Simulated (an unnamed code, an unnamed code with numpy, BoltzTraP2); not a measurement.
# Strain and the band edges of NaHF2, part 2 of 2

What does a small strain do to the gap and valleys of NaHF2? The cell was relaxed beforehand at this level; its volume lies 0.1 % over that of the starting entry.

unnamed code; DFT PBEsol, scalar-relativistic, plane waves, PAW.

So far. Step 5 (Strained cell: uniform, -0.5 %): The pressure is 0.57 GPa.

## 8. Strained cell: along z, +0.5 %

A stretch along z gives the potentials and stresses for that axis.

The cell differs from the one that the last finished run ended in (a 4.995 → 5.019 Å, b 4.995 → 5.019 Å, c 4.998 → 5.019 Å).

input.yaml reads:

```yaml
crystal:
  lattice:
    - [1.7393253701, 1.0041998042, 4.5995614651]
    - [-1.7393253701, 1.0041998042, 4.5995614651]
    - [0.0, -2.0084001077, 4.599561355]
  atoms:
    - { symbol: Na, position: [1.0, 0.0, 0.0] }
    - { symbol: H, position: [0.5, 0.5, 0.5] }
    - { symbol: F, position: [0.4168208586, 0.4168208586, 0.4168208586] }
    - { symbol: F, position: [0.5831791414, 0.5831791414, 0.5831791414] }
kpoints:
  mp_grid: { grid: [6, 6, 6] }
hamiltonian:
  xc: pbesol
scf:
  occupations: { method: gaussian, width: 0.01 }
  n_extra_bands: 8
output:
  forces: true
  stress: true
  eigenvalues: true
  eigenstates: { kpoints: [[0.0, 0.0, 0.0], [0.5, 0.5, 0.5]] }
  write_potential: true
  volumetric_format: npy
relax:
  adjacent_minimum: "off"
  f_tol: 0.002
  max_steps: 30
```

Launch:

```console
> dft run input.yaml --threads 2 --pin off --max-ram 5120MiB --backend cpu --events-out ev --progress --plain --runs-dir out
```

Numbers of over 12 decimals in the logs are rounded to 6 here.

The program printed:

```text
[...]
Crystal: 4 atoms, lattice volume = 48.202 Å³
Basis set: ecut = 420 eV, 957 PW (Γ), FFT grids on a1−a2, a2, −a2+a3, exchange–correlation on 48×72×48 points (8 copies of the dense FFT grid, shifted against one another)
Bands: 20, of which v1, the nominal top of the filled ones, is band 12 counted from 1 (11 counted from 0)
Symmetry: 12 space group operations
[...]
--- Relaxed structure (4 steps of the walk, 4 accepted, 0 SCFs on fresh bases) ---
  F+E_penalty+E_count = -3095.90655702 eV   max|allowed force component| = 4.670e-4 eV/Å
  atoms:
    - { symbol: Na, position: [1.000000, 0.0, 0.0] }
    - { symbol: H, position: [0.5, 0.5, 0.500000] }
    - { symbol: F, position: [0.417162, 0.417162, 0.417162] }
    - { symbol: F, position: [0.582838, 0.582838, 0.582838] }
[key lines of the parts left out:]
SCF converged after 2 iterations
Free energy (F): -3095.906557 eV
Fermi energy:    1.638757 eV
P = ⅓ Tr σ = -0.2432 GPa (-2.432 kbar)
```

The job ended after 5.1 s (2 threads of Arm Neoverse N1, shared host; peak memory 0.3 GiB; 9.7 s of CPU time).

From the run's Fermi level; bands 1 to 12 are filled. Levels at the listed points:

| k1 | k2 | k3 | band 10 (eV) | band 11 (eV) | band 12 (eV) | band 13 (eV) | band 14 (eV) | band 15 (eV) |
| --- | --- | --- | --- | --- | --- | --- | --- | --- |
| 0 | 0 | 0 | -3.672 | -3.672 | -3.615 | 3.443 | 9.723 | 10.91 |
| 0.5 | 0.5 | 0.5 | -4.149 | -3.443 | -3.443 | 5.217 | 6.29 | 12.75 |

## 9. Strained cell: along z, -0.5 %

The opposite sign, so that central differences cancel the even orders.

The cell differs from the one that the last finished run ended in (a 5.019 → 4.977 Å, b 5.019 → 4.977 Å, c 5.019 → 4.977 Å, α 40.6 → 40.9°, β 40.6 → 40.9°, γ 40.6 → 40.9°).

Edit input.yaml of step 8 so:

```diff
@@ -2,5 +2,5 @@
   lattice:
-    - [1.7393253701, 1.0041998042, 4.5995614651]
-    - [-1.7393253701, 1.0041998042, 4.5995614651]
-    - [0.0, -2.0084001077, 4.599561355]
+    - [1.7393253701, 1.0041998042, 4.5537946843]
+    - [-1.7393253701, 1.0041998042, 4.5537946843]
+    - [0.0, -2.0084001077, 4.5537945753]
   atoms:
```

The program printed:

```text
[...]
Crystal: 4 atoms, lattice volume = 47.723 Å³
Basis set: ecut = 420 eV, 945 PW (Γ), FFT grids on a1−a2, a2, −a2+a3, exchange–correlation on 48×72×48 points (8 copies of the dense FFT grid, shifted against one another)
Bands: 20, of which v1, the nominal top of the filled ones, is band 12 counted from 1 (11 counted from 0)
Symmetry: 12 space group operations
[...]
--- Relaxed structure (4 steps of the walk, 4 accepted, 0 SCFs on fresh bases) ---
  F+E_penalty+E_count = -3095.90653664 eV   max|allowed force component| = 6.571e-4 eV/Å
  atoms:
    - { symbol: Na, position: [1.0, -1.1102230246251565e-16, 0.0] }
    - { symbol: H, position: [0.5, 0.5, 0.5] }
    - { symbol: F, position: [0.416480, 0.416480, 0.416480] }
    - { symbol: F, position: [0.583520, 0.583520, 0.583520] }
[key lines of the parts left out:]
SCF converged after 2 iterations
Free energy (F): -3095.906537 eV
Fermi energy:    1.713903 eV
P = ⅓ Tr σ = 0.2536 GPa (2.536 kbar)
```

It took 5 s on 2 threads; peak memory 0.3 GiB; 9.6 s of CPU time.

From the run's Fermi level; bands 1 to 12 are filled. Levels at the listed points:

| k1 | k2 | k3 | band 10 (eV) | band 11 (eV) | band 12 (eV) | band 13 (eV) | band 14 (eV) | band 15 (eV) |
| --- | --- | --- | --- | --- | --- | --- | --- | --- |
| 0 | 0 | 0 | -3.706 | -3.706 | -3.611 | 3.459 | 9.811 | 11.11 |
| 0.5 | 0.5 | 0.5 | -4.188 | -3.459 | -3.459 | 5.219 | 6.409 | 12.79 |

## 10. Deformation potentials

Levels of different cells share no zero. Differences between bands need none; single edges are taken against a deep semicore band.

This step: DFT PBEsol, scalar-relativistic, plane waves, PAW (unnamed code with numpy post-processing).

This step gave:

| Item | Value |
| --- | --- |
| modulus for uniform scaling (Voigt) | 36.1 GPa |
| conduction volume potential | 0.525 eV, from the deepest semicore band |
| valence volume potential | 3.681 eV, from the deepest semicore band |
| longitudinal constants | 43.6, 43.6, 95.3 GPa, along x, y and z of the run's Cartesian frame, ions relaxed |
| effective acoustic potentials | 1.38, 4.22 eV, electrons and holes, as the scattering model takes them: the volume part, with a shear part where a uniaxial potential or b and d were obtained; below cubic symmetry the r.m.s. over the strain directions that were run, each counted once |
| bulk modulus | 30.3 GPa |
| volume deformation potential of the gap | -3.157 eV, dE_gap/dlnV |
| pressure coefficient of the gap | 103.4 meV/GPa |

Central differences at +-0.005; hydro per unit volume strain; mean over a degenerate set; potential at the nuclei: smooth potential under a Gaussian of 0.2 Å, mean over atoms; neither reference gives absolute potentials. Deformation, by row:

| strain | band | point | kx (Å⁻¹) | ky (Å⁻¹) | kz (Å⁻¹) | dE/d(strain), from the electrostatic potential at the nuclei (eV) | the same from the deepest semicore band (eV) | lowest branch less the mean (eV) | highest branch less the mean (eV) |
| --- | --- | --- | --- | --- | --- | --- | --- | --- | --- |
| hydro | conduction | Γ | 0 | 0 | 0 | - | 0.525 | - | - |
| hydro | valence | T | 0 | 0 | -0.686 | - | 3.681 | 0 | 0 |
| xx | conduction | Γ | 0 | 0 | 0 | - | -0.219 | - | - |
| xx | valence | T | 0 | 0 | -0.686 | - | 2.931 | -0.693 | 0.693 |
| zz | conduction | Γ | 0 | 0 | 0 | - | 1.941 | - | - |
| zz | valence | T | 0 | 0 | -0.686 | - | 5.158 | 0 | 0 |

One per cent more volume, by uniform scaling, moves the gap of 6.90 eV by -32 meV.

## 11. Outcome

```yaml
modulus_for_uniform_scaling_voigt: 36.1 GPa
conduction_volume_potential: 0.525 eV, from the deepest semicore band
valence_volume_potential: 3.681 eV, from the deepest semicore band
longitudinal_constants: 43.6, 43.6, 95.3 GPa, along x, y and z of the run's Cartesian frame, ions relaxed
effective_acoustic_potentials: 1.38, 4.22 eV, electrons and holes, as the scattering model takes them: the volume part, with a shear part where a uniaxial potential or b and d were obtained; below cubic symmetry the r.m.s. over the strain directions that were run, each counted once
bulk_modulus: 30.3 GPa
volume_deformation_potential_of_the_gap: -3.157 eV, dE_gap/dlnV
pressure_coefficient_of_the_gap: 103.4 meV/GPa
```

What this shows: The gap changes by -3.16 eV per unit of uniform volume strain, and by 103 meV per GPa of hydrostatic pressure. Uniform shrinking of the cell opens the gap. Differences between bands need no reference. Shifts of a single edge depend on the reference, and the one used here is not absolute. Heavy hole masses rest on level differences of a few meV, which the changing plane-wave count disturbs at this cutoff; they can be off by a quarter.

[Launcher and loader lines and one remark on files are left out of these logs.]

[Logs are printed without paths, hosts, clocks, repeated set-up lines and the standing remarks that a program may print on its own settings, such as how far it seeks lower states.]

[Hosts, paths, dates, database ids (printed as entryN), source tags and the programs' standing remarks are cut or masked in the printed files.]
